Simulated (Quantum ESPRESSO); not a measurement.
Entries from a set of simulations; values are calculated unless marked as measured. Some values are withheld and marked by numbers in brackets.

```json
{"subject": "How CdS (F-43m) screens a charge (Quantum ESPRESSO)", "lattice_ang": [[0.0, 2.9151, 2.9151], [2.9151, 0.0, 2.9151], [2.9151, 2.9151, -0.0]], "atoms": [["Cd", 0.0, 0.0, 0.0], ["S", 0.75, 0.75, 0.75]], "method": "Quantum ESPRESSO plane-wave DFT, PBEsol, GBRV 1.5 PBEsol potentials; DFPT dielectric tensors, Born charges and zone-centre modes of the host (and 1 further level or step)", "program": "Quantum ESPRESSO 7.5", "settings_of_one_run": "pp set GBRV 1.5 PBEsol, k points 8x8x8 Gamma-centred, cutoff 544.228 eV, 13 bands, potential files S: s_pbesol_v1.4.uspp.F.UPF, Cd: cd_pbesol_v1.uspp.F.UPF, valence S: 6.0, Cd: 12.0 e, potential kinds S: us, Cd: us, cell from relaxed with Quantum ESPRESSO at this level in an earlier run", "cost": "2 runs, 84 s in all on 4 MPI ranks of Arm Neoverse V1, shared host (the runs of this entry)", "results": {"electronic_dielectric_constant_mean": "7.20", "static_dielectric_constant_mean": "[1]", "lowest_optical_mode": "233 cm⁻¹", "highest_optical_mode_without_the_long_range_field": "233 cm⁻¹"}}
```

Fill in the bracketed values.

[1] static dielectric constant, mean (CdS (F-43m)): 10.80. The electrons alone screen by 7.20 on average and the ions raise this to 10.80, so the ions give 33 % of the static constant.

[Logs are printed without paths, hosts, clocks, repeated set-up lines and the standing remarks that a program may print on its own settings, such as how far it seeks lower states.]

[Hosts, paths, dates, database ids (printed as entryN), source tags and the programs' standing remarks are cut or masked in the printed files.]
